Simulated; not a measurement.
**Lattice dynamics of Li2O (R-3m)**

Task: relax Li2O (R-3m), then find its harmonic phonons.

Main program and level: unnamed code; DFT PBE, scalar-relativistic, plane waves, PAW.

### 1. The structure

Symmetry: R-3m, No. 166, trigonal system. The conventional cell has a = 3.624 Å, b = 3.624 Å, c = 7.970 Å, α = 90.00°, β = 90.00°, γ = 120.00°. Nearest to Li lie 4 O at 1.99 to 2.20 Å. Nearest to O lie 8 Li at 1.99 to 2.20 Å. Farther neighbours and most contacts between anions are not listed.

As a file:

```cif
data_structure
_symmetry_space_group_name_H-M 'P 1'
_symmetry_Int_Tables_number 1
_cell_length_a 3.3817
_cell_length_b 3.3817
_cell_length_c 3.3817
_cell_angle_alpha 64.800
_cell_angle_beta 64.800
_cell_angle_gamma 64.800
_cell_volume 30.22
loop_
_atom_site_label
_atom_site_type_symbol
_atom_site_fract_x
_atom_site_fract_y
_atom_site_fract_z
_atom_site_occupancy
Li1 Li 0.25000 0.25000 0.25000 1
Li2 Li 0.75000 0.75000 0.75000 1
O3 O 0.00000 0.00000 0.00000 1
```

### 2. Coarse relaxation

A rough relaxation comes first, because large forces or stress need no tight tolerances yet.

input.yaml

```yaml
crystal:
  lattice:
    - [1.812, 1.0461586878, 2.6566666667]
    - [-1.812, 1.0461586878, 2.6566666667]
    - [0.0, -2.0923173755, 2.6566666667]
  atoms:
    - { symbol: Li, position: [0.25, 0.25, 0.25] }
    - { symbol: Li, position: [0.75, 0.75, 0.75] }
    - { symbol: O, position: [0.0, 0.0, 0.0] }
kpoints:
  mp_grid: { grid: [6, 6, 6] }
hamiltonian:
  xc: pbe
scf:
  occupations: { method: gaussian, width: 0.1 }
output:
  forces: true
  stress: true
  eigenvalues: true
relax:
  adjacent_minimum: "off"
  f_tol: 0.05
  max_steps: 80
  cell: { stress_tol: 0.5 }
```

The run is started by

```sh
$ dft run input.yaml --threads 4 --pin off --max-ram 7168MiB --backend cpu --events-out ev --progress --plain --runs-dir out
```

Numbers of over 12 decimals in the logs are rounded to 6 here.

Log:

```text
The last accepted step is kept in <dir> (removed where the run ends without a failure and the disk answers)
Engine: dft, aarch64-unknown-linux-gnu
Pseudopotentials: kind: paw
Pseudopotential: Li, paw, valence charge 3, recommended cutoff 420 eV (normal), Li.paw
Pseudopotential: O, paw, valence charge 6, recommended cutoff 420 eV (normal), O.paw
Functional definition: PBE
  parameter kappa = 0.804
[...]
cell:  # Å, volume = 24.7263 Å³
    - [1.635000, 0.943967, 2.670135]
    - [-1.635000, 0.943967, 2.670135]
    - [0, -1.887935, 2.670135]
  atoms:
    - { symbol: Li, position: [0.250126, 0.250126, 0.250126] }
    - { symbol: Li, position: [0.749874, 0.749874, 0.749874] }
    - { symbol: O, position: [-2.902088625567895e-19, -2.9020886255678966e-19, -2.902088625677463e-19] }
[key lines of the parts left out:]
SCF converged after 7 iterations
Free energy (F): -979.862766 eV
Fermi energy:    5.401035 eV
P = ⅓ Tr σ = 0.0806 GPa (0.806 kbar)
```

Elapsed: 1.9 s, on 4 threads of Arm Neoverse V1, shared host; peak memory 0.28 GiB; 6 s of CPU time.

Relaxation path:

| step | energy less that of the first step (eV) | largest force component (eV/Å) | pressure (GPa) | volume (Å³) |
| --- | --- | --- | --- | --- |
| 1 | 0.0000 | 0.1176 | -10.06 | 30.22 |
| 2 | -0.1576 | 0.1124 | -6.80 | 27.93 |
| 3 | -0.2590 | 0.0175 | -0.32 | 24.99 |
| 4 | -0.2609 | 0.0038 | -0.07 | 24.89 |
| 5* | -0.2564 | 0.0034 | -0.44 | 24.89 |
| 6 | -0.2571 | 0.0070 | 0.10 | 24.73 |
| 7* | -0.2566 | 0.0070 | 0.08 | 24.73 |

Relaxation steps marked * repeat the geometry before them on a plane-wave basis chosen anew for their cell, so energy and pressure can jump there.

The run keeps the 12 symmetry operations that it works with, so distortions that break them were not tested.

| cell as run | before | after | change |
| --- | --- | --- | --- |
| a (Å) | 3.382 | 3.270 | -3.3 % |
| b (Å) | 3.382 | 3.270 | -3.3 % |
| c (Å) | 3.382 | 3.270 | -3.3 % |
| α (°) | 64.80 | 60.00 | -7.4 % |
| β (°) | 64.80 | 60.00 | -7.4 % |
| γ (°) | 64.80 | 60.00 | -7.4 % |
| volume (Å³/atom) | 10.07 | 8.24 | -18.2 % |

The relaxed structure:

```
Li O
1.0
     1.63500    0.94397    2.67014
    -1.63500    0.94397    2.67014
     0.00000   -1.88793    2.67014
Li O
2 1
Direct
  0.25013 0.25013 0.25013
  0.74987 0.74987 0.74987
  0.00000 0.00000 0.00000
```

A gap read on the k-mesh alone can miss the band edges.

Numbers from this step:

| Quantity | Value |
| --- | --- |
| pressure | 0.08061 GPa |
| gap on the k-mesh | 4.983 eV |
| volume per atom | 8.242 Å³ |
| direct gap on mesh | 5.240 eV |

In this step the volume went from 10.07 to 8.24 Å³/atom.

### 3. Bringing the structure to rest

Harmonic phonons are second derivatives at a point where the forces vanish, and they are wanted at zero stress, so atoms and cell are relaxed first.

input.yaml

```yaml
crystal:
  lattice:
    - [1.6349995175, 0.9439674116, 2.6701353336]
    - [-1.6349995175, 0.9439674116, 2.6701353336]
    - [0.0, -1.8879348231, 2.6701353336]
  atoms:
    - { symbol: Li, position: [0.2501259821, 0.2501259821, 0.2501259821] }
    - { symbol: Li, position: [0.7498740179, 0.7498740179, 0.7498740179] }
    - { symbol: O, position: [0.0, 0.0, 0.0] }
kpoints:
  mp_grid: { grid: [8, 8, 8] }
hamiltonian:
  xc: pbe
scf:
  occupations: { method: gaussian, width: 0.02 }
output:
  forces: true
  stress: true
  eigenvalues: true
  write_density: true
  write_potential: true
  elf: true
  volumetric_format: npy
relax:
  adjacent_minimum: "off"
  f_tol: 0.005
  max_steps: 80
  cell: { stress_tol: 0.05 }
```

Log:

```text
[...]
Crystal: 3 atoms, lattice volume = 24.726 Å³
Basis set: ecut = 420 eV, 531 PW (Γ), exchange–correlation on 48×48×48 points (8 copies of the dense FFT grid, shifted against one another)
Bands: 10, of which v1, the nominal top of the filled ones, is band 6 counted from 1 (5 counted from 0)
Symmetry: 12 space group operations
[...]
k-points: 65 of 512
[...]
SCF iter   1: F=—  HF=-979.862803 eV  |F-HF|=—  |Δ(HF+E_count)|=         —  Δρ=4.95e-4  dr2=1.02e-5  ethr=1.77e-3  ⟨swp⟩=5.9  Hψ=3714  notcnv=0
[...]
SCF iter   6: F=-979.862807 eV  HF=-979.862807 eV  |F-HF|=1.29e-9  |Δ(HF+E_count)|=   2.91e-9  Δρ=2.90e-6  dr2=1.66e-9  ethr=1.36e-10  ⟨swp⟩=4.1  Hψ=2637  notcnv=0
SCF 1 converged in 6 iterations: F = -979.862807 eV  dr2 = 1.66e-9
[...]
relax step   1: F+E_penalty+E_count = -979.86280677 eV  Δ(F+E_penalty+E_count) = +0.000e0 eV  max|allowed force component| = 6.956e-3 eV/Å  Δτ_max = 0.0000 Å  P = +0.080 GPa  Ω = 24.726 Å³  (6 SCF iters, dr2 threshold 1.00e-7 eV, accepted)
Crystal: 3 atoms, lattice volume = 24.734 Å³
[...]
SCF iter   6: F=-979.862791 eV  HF=-979.862791 eV  |F-HF|=2.27e-13  |Δ(HF+E_count)|=  1.14e-12  Δρ=3.51e-8  dr2=1.72e-13  ethr=1.00e-12  ⟨swp⟩=3.0  Hψ=2312  notcnv=0
SCF 2 converged in 6 iterations: F = -979.862791 eV  dr2 = 1.72e-13
relax step   2: F+E_penalty+E_count = -979.86279076 eV  Δ(F+E_penalty+E_count) = +1.601e-5 eV  max|allowed force component| = 4.169e-3 eV/Å  Δτ_max = 0.0004 Å  P = +0.053 GPa  Ω = 24.734 Å³  energy of the carried Pulay correction = -2.336e-5 eV  (6 SCF iters, accepted)
Crystal: 3 atoms, lattice volume = 24.750 Å³
[...]
SCF iter   6: F=-979.862748 eV  HF=-979.862748 eV  |F-HF|=1.14e-13  |Δ(HF+E_count)|=  1.14e-12  Δρ=2.12e-8  dr2=5.43e-14  ethr=1.00e-12  ⟨swp⟩=3.0  Hψ=2302  notcnv=0
SCF 3 converged in 6 iterations: F = -979.862748 eV  dr2 = 5.43e-14
relax step   3: F+E_penalty+E_count = -979.86274805 eV  Δ(F+E_penalty+E_count) = +4.271e-5 eV  max|allowed force component| = 6.805e-4 eV/Å  Δτ_max = 0.0005 Å  P = -0.002 GPa  Ω = 24.750 Å³  energy of the carried Pulay correction = -7.125e-5 eV  (6 SCF iters, accepted)
[...]
SCF iter   1: F=—  HF=-979.862741 eV  |F-HF|=—  |Δ(HF+E_count)|=         —  Δρ=7.80e-6  dr2=9.09e-9  ethr=4.35e-7  ⟨swp⟩=2.0  Hψ=5123  notcnv=0
eigensolver tolerance schedule: the retry pair's looser diagonalisation over-reported the residual by 5743.53 of it (diagonalisation noise at 4.17 of the residual, at the tolerance the schedule requests for it); recorded, not acted on — ethr = c·dr2/N_el stays at c = 1.0e-1
[...]
SCF iter   2: F=—  HF=-979.862748 eV  |F-HF|=—  |Δ(HF+E_count)|=   7.32e-6  Δρ=5.44e-6  dr2=4.73e-9  ethr=7.58e-11  ⟨swp⟩=2.0  Hψ=1040  notcnv=0
[...]
SCF iter   7: F=-979.862748 eV  HF=-979.862748 eV  |F-HF|=3.41e-13  |Δ(HF+E_count)|=  1.67e-11  Δρ=2.10e-7  dr2=6.36e-12  ethr=1.00e-12  ⟨swp⟩=4.0  Hψ=2081  notcnv=0
SCF 4 converged in 7 iterations: F = -979.862748 eV  dr2 = 6.36e-12
relax step   4: F+E_penalty+E_count = -979.86274805 eV  Δ(F+E_penalty+E_count) = +3.638e-12 eV  max|allowed force component| = 6.805e-4 eV/Å  Δτ_max = 0.0000 Å  P = +0.002 GPa  Ω = 24.750 Å³  stress off target by 1.23e-2 GPa  SCF on the basis re-selected at this cell (its energy is not comparable with the rows above)  (7 SCF iters)
[...]
SCF converged after 7 iterations
Free energy (F): -979.862748 eV
[...]
Internal energy: -979.862748 eV  (E = F + TS)
E sigma→0 (E₀):  -979.862748 eV
Fermi energy:    5.393102 eV
[...]
--- Forces (eV/Å), atoms counted from 1 ---
  atom   1  Li     0.00000000    -0.00000000    -0.00068046
  atom   2  Li     0.00000000     0.00000000     0.00068046
  atom   3  O     -0.00000000     0.00000000    -0.00000000
  max |Σ_I F_I| component: 2.31e-17 eV/Å
--- Stress (GPa, compression-positive) ---
        0.009447       0.000000       0.000000
        0.000000       0.009447      -0.000000
        0.000000      -0.000000      -0.012348
  P = ⅓ Tr σ = 0.0022 GPa (0.022 kbar)
--- Band table (eV; the first three rows and the last of 65) ---
[...]
--- Relaxed structure (3 steps of the walk, 3 accepted, 1 SCFs on fresh bases) ---
[...]
cell:  # Å, volume = 24.7502 Å³
    - [1.635459, 0.944232, 2.671219]
    - [-1.635459, 0.944232, 2.671219]
    - [0, -1.888465, 2.671219]
  atoms:
    - { symbol: Li, position: [0.250012, 0.250012, 0.250012] }
    - { symbol: Li, position: [0.749988, 0.749988, 0.749988] }
    - { symbol: O, position: [0, 0, 0] }
```

It took 1.7 s on 4 threads; peak memory 0.3 GiB; 5.5 s of CPU time.

Little changed from the start: no atom moved by 0.005 Å and no cell edge by 0.1 %.

Numbers from this step:

- pressure: 0.002182 GPa
- gap on the k-mesh: 4.984 eV
- volume per atom: 8.250 Å³
- direct gap on mesh: 5.235 eV

Valence density in the ac plane of the conventional cell at fractional y = 0.000, with atoms of Li and O within 0.2 Å of it. It is the smooth field of the valence electrons, not physical close to the nuclei.

Values in e/Å³, 24 rows by 14 columns, each cell a mean:
```
6.0 4.8 2.3 0.9 0.4 0.2 0.1 0.1 0.1 0.2 0.5 1.2 3.1 5.2
2.2 1.7 0.9 0.5 0.2 0.1 0.1 0.1 0.1 0.1 0.3 0.6 1.2 1.9
0.5 0.4 0.3 0.2 0.1 0.1 0.1 0.1 0.1 0.1 0.1 0.2 0.4 0.5
0.2 0.2 0.1 0.1 0.1 0.1 0.1 0.1 0.1 0.1 0.1 0.1 0.1 0.2
2.3 1.3 0.3 0.1 0.1 0.1 0.1 0.1 0.1 0.1 0.1 0.1 0.5 1.6
8.0 4.9 1.1 0.1 0.1 0.1 0.2 0.2 0.2 0.1 0.1 0.2 2.0 5.9
5.3 3.2 0.7 0.1 0.2 0.2 0.3 0.3 0.3 0.2 0.2 0.2 1.3 3.9
0.6 0.3 0.1 0.1 0.2 0.3 0.4 0.4 0.4 0.3 0.2 0.1 0.2 0.4
0.1 0.1 0.1 0.1 0.2 0.3 0.4 0.4 0.3 0.2 0.2 0.1 0.1 0.1
0.0 0.0 0.1 0.1 0.1 0.2 0.2 0.2 0.2 0.2 0.1 0.1 0.1 0.0
0.0 0.0 0.0 0.1 0.1 0.1 0.1 0.1 0.1 0.1 0.1 0.1 0.0 0.0
0.0 0.0 0.0 0.0 0.1 0.1 0.1 0.1 0.1 0.1 0.1 0.0 0.0 0.0
0.0 0.0 0.0 0.0 0.1 0.1 0.1 0.1 0.1 0.1 0.1 0.0 0.0 0.0
0.0 0.0 0.1 0.1 0.1 0.1 0.2 0.2 0.2 0.1 0.1 0.1 0.0 0.0
0.0 0.1 0.1 0.1 0.2 0.2 0.3 0.3 0.3 0.2 0.1 0.1 0.1 0.0
0.1 0.1 0.1 0.1 0.2 0.3 0.4 0.4 0.4 0.3 0.2 0.1 0.1 0.1
2.3 1.3 0.3 0.1 0.2 0.3 0.3 0.4 0.3 0.2 0.2 0.1 0.5 1.6
8.0 4.9 1.1 0.2 0.1 0.2 0.2 0.2 0.2 0.2 0.1 0.3 2.0 5.9
5.4 3.2 0.7 0.1 0.1 0.1 0.1 0.1 0.1 0.1 0.1 0.2 1.3 3.9
0.6 0.4 0.1 0.1 0.1 0.1 0.1 0.1 0.1 0.1 0.1 0.1 0.2 0.4
0.3 0.3 0.2 0.1 0.1 0.1 0.1 0.0 0.1 0.1 0.1 0.1 0.2 0.3
1.0 0.8 0.5 0.3 0.2 0.1 0.1 0.1 0.1 0.1 0.2 0.4 0.6 0.9
4.0 3.1 1.6 0.7 0.3 0.1 0.1 0.1 0.1 0.2 0.4 0.9 2.1 3.4
7.2 5.8 2.9 1.1 0.4 0.2 0.1 0.1 0.1 0.2 0.5 1.4 3.8 6.3
```
Columns run along a (3.3 Å), rows up along c (8.0 Å), edges of the conventional cell, whose origin can differ from the input's. Atoms in or near the plane, at fractional coordinates: Li at (0.00, 0.25), Li at (0.00, 0.75), O at (0.00, 0.00).

Electrostatic potential energy in the ac plane of the conventional cell at fractional y = 0.000, with atoms of Li and O within 0.2 Å of it. With pseudopotentials it is smooth inside the atoms' cores, unlike the true potential.

Values in eV, 24 rows by 14 columns, each cell a mean:
```
-32 -31 -20   1   6   6   5   4   5   6   6  -3 -26 -32
-18 -11   1   7   7   5   4   4   5   6   7   6  -3 -13
  5   6   6   7   6   5   4   4   5   6   6   7   6   6
  0   1   4   5   5   6   5   5   5   6   5   5   3   1
-19 -15  -6   2   5   6   7   7   7   6   4   0  -9 -16
-32 -26 -14  -1   5   7   7   7   7   6   4  -5 -18 -28
-27 -22 -11   0   5   7   7   7   7   6   5  -2 -15 -24
-10  -7   0   4   6   7   6   6   7   6   6   3  -2  -8
  4   4   5   6   6   6   6   5   6   6   6   6   5   4
  6   6   6   6   6   6   5   5   5   6   6   6   6   6
  7   7   7   7   6   5   5   5   5   6   6   7   7   7
  7   7   7   6   6   5   5   4   5   6   6   7   7   7
  7   7   7   6   6   5   5   4   5   6   6   7   7   7
  7   7   7   7   6   6   5   5   5   6   6   7   7   7
  5   5   6   6   6   6   5   5   5   6   6   6   6   5
 -1   1   4   5   6   6   6   6   6   6   6   5   3   0
-19 -15  -5   3   6   7   7   7   7   6   5   1  -9 -16
-32 -26 -14  -1   5   7   7   7   7   6   4  -5 -18 -28
-27 -22 -11   0   5   6   7   7   7   6   4  -3 -15 -24
 -9  -6   0   4   5   6   6   6   6   6   5   3  -2  -7
  4   5   6   6   6   5   5   5   5   6   6   6   5   5
 -1   2   6   7   6   5   4   4   4   6   7   7   5   1
-30 -26 -10   5   7   6   4   4   5   6   7   2 -16 -27
-32 -32 -24  -1   6   6   5   5   5   6   6  -7 -30 -32
```
Columns run along a (3.3 Å; values clipped at the 3rd and 97th percentile), rows up along c (8.0 Å), edges of the conventional cell, whose origin can differ from the input's. Atoms in or near the plane, at fractional coordinates: Li at (0.00, 0.25), Li at (0.00, 0.75), O at (0.00, 0.00).

ELF in the ac plane of the conventional cell at fractional y = 0.000, with atoms of Li and O within 0.2 Å of it. It is the smooth field of the valence electrons, not physical close to the nuclei.

Ten even steps from '0' (0.02) to '9' (0.98), each cell a mean:
```
56886300147876
88875100025788
66542000013566
11110000000111
54100112100014
99301344420059
97202566641038
21014667653001
00024566653100
00012333332100
00001111111000
00000000000000
00000000000000
00012222221100
00023444443100
00024666653100
64003666652015
98301455531059
87200233310047
11000001000001
33321000001233
77763100024677
77876200036787
36886310147875
```
Columns run along a (3.3 Å), rows up along c (8.0 Å), edges of the conventional cell, whose origin can differ from the input's. Atoms in or near the plane, at fractional coordinates: Li at (0.00, 0.25), Li at (0.00, 0.75), O at (0.00, 0.00).

In this step the volume went from 8.24 to 8.25 Å³/atom.

### 4. Relaxing to small forces for the phonons

Phonons need a cell at rest on their own settings, so the relaxation is repeated with tight tolerances on forces and stress, using the mesh and the filling of the phonon run that follows.

input.yaml

```yaml
crystal:
  lattice:
    - [1.6354586153, 0.9442324718, 2.6712191767]
    - [-1.6354586153, 0.9442324718, 2.6712191767]
    - [0.0, -1.8884649435, 2.6712191767]
  atoms:
    - { symbol: Li, position: [0.2500123552, 0.2500123552, 0.2500123552] }
    - { symbol: Li, position: [0.7499876448, 0.7499876448, 0.7499876448] }
    - { symbol: O, position: [0.0, 0.0, 0.0] }
kpoints:
  mp_grid: { grid: [8, 8, 8] }
hamiltonian:
  xc: pbe
scf:
  occupations: { method: fixed }
output:
  forces: true
  stress: true
  eigenvalues: true
relax:
  adjacent_minimum: "off"
  f_tol: 0.001
  max_steps: 60
  cell: { stress_tol: 0.01 }
```

Log:

```text
[...]
Crystal: 3 atoms, lattice volume = 24.750 Å³
Basis set: ecut = 420 eV, 531 PW (Γ), exchange–correlation on 48×48×48 points (8 copies of the dense FFT grid, shifted against one another)
Bands: 10, of which v1, the nominal top of the filled ones, is band 6 counted from 1 (5 counted from 0)
Symmetry: 12 space group operations
[...]
k-points: 65 of 512
[...]
--- Band table (eV; the first three rows and the last of 65) ---
[...]
--- Relaxed structure (2 steps of the walk, 2 accepted, 1 SCFs on fresh bases) ---
[...]
cell:  # Å, volume = 24.7504 Å³
    - [1.635488, 0.944249, 2.671147]
    - [-1.635488, 0.944249, 2.671147]
    - [0, -1.888499, 2.671147]
  atoms:
    - { symbol: Li, position: [0.250012, 0.250012, 0.250012] }
    - { symbol: Li, position: [0.749988, 0.749988, 0.749988] }
    - { symbol: O, position: [0, 0, 0] }
[key lines of the parts left out:]
SCF converged after 7 iterations
Free energy (F): -979.862748 eV
Fermi energy:    2.901217 eV
P = ⅓ Tr σ = 0.0015 GPa (0.015 kbar)
```

Wall time 1.2 s (4 threads); peak memory 0.29 GiB; 3.9 s of CPU time.

Little changed from the start: no atom moved by 0.005 Å and no cell edge by 0.1 %.

This step gave:

```
pressure : 0.001497 GPa
```

The largest force component left is 0.64 meV/Å and the pressure is 0.001 GPa, within the tolerances set. The cell now holds 8.25 Å³/atom. Within 0.01 Å the structure now has space group Fm-3m, not the R-3m of the start.

(Continued in part 2 of 3.)

[Logs are printed without paths, hosts, clocks, repeated set-up lines and the standing remarks that a program may print on its own settings, such as how far it seeks lower states.]

[Hosts, paths, dates, database ids (printed as entryN), source tags and the programs' standing remarks are cut or masked in the printed files.]
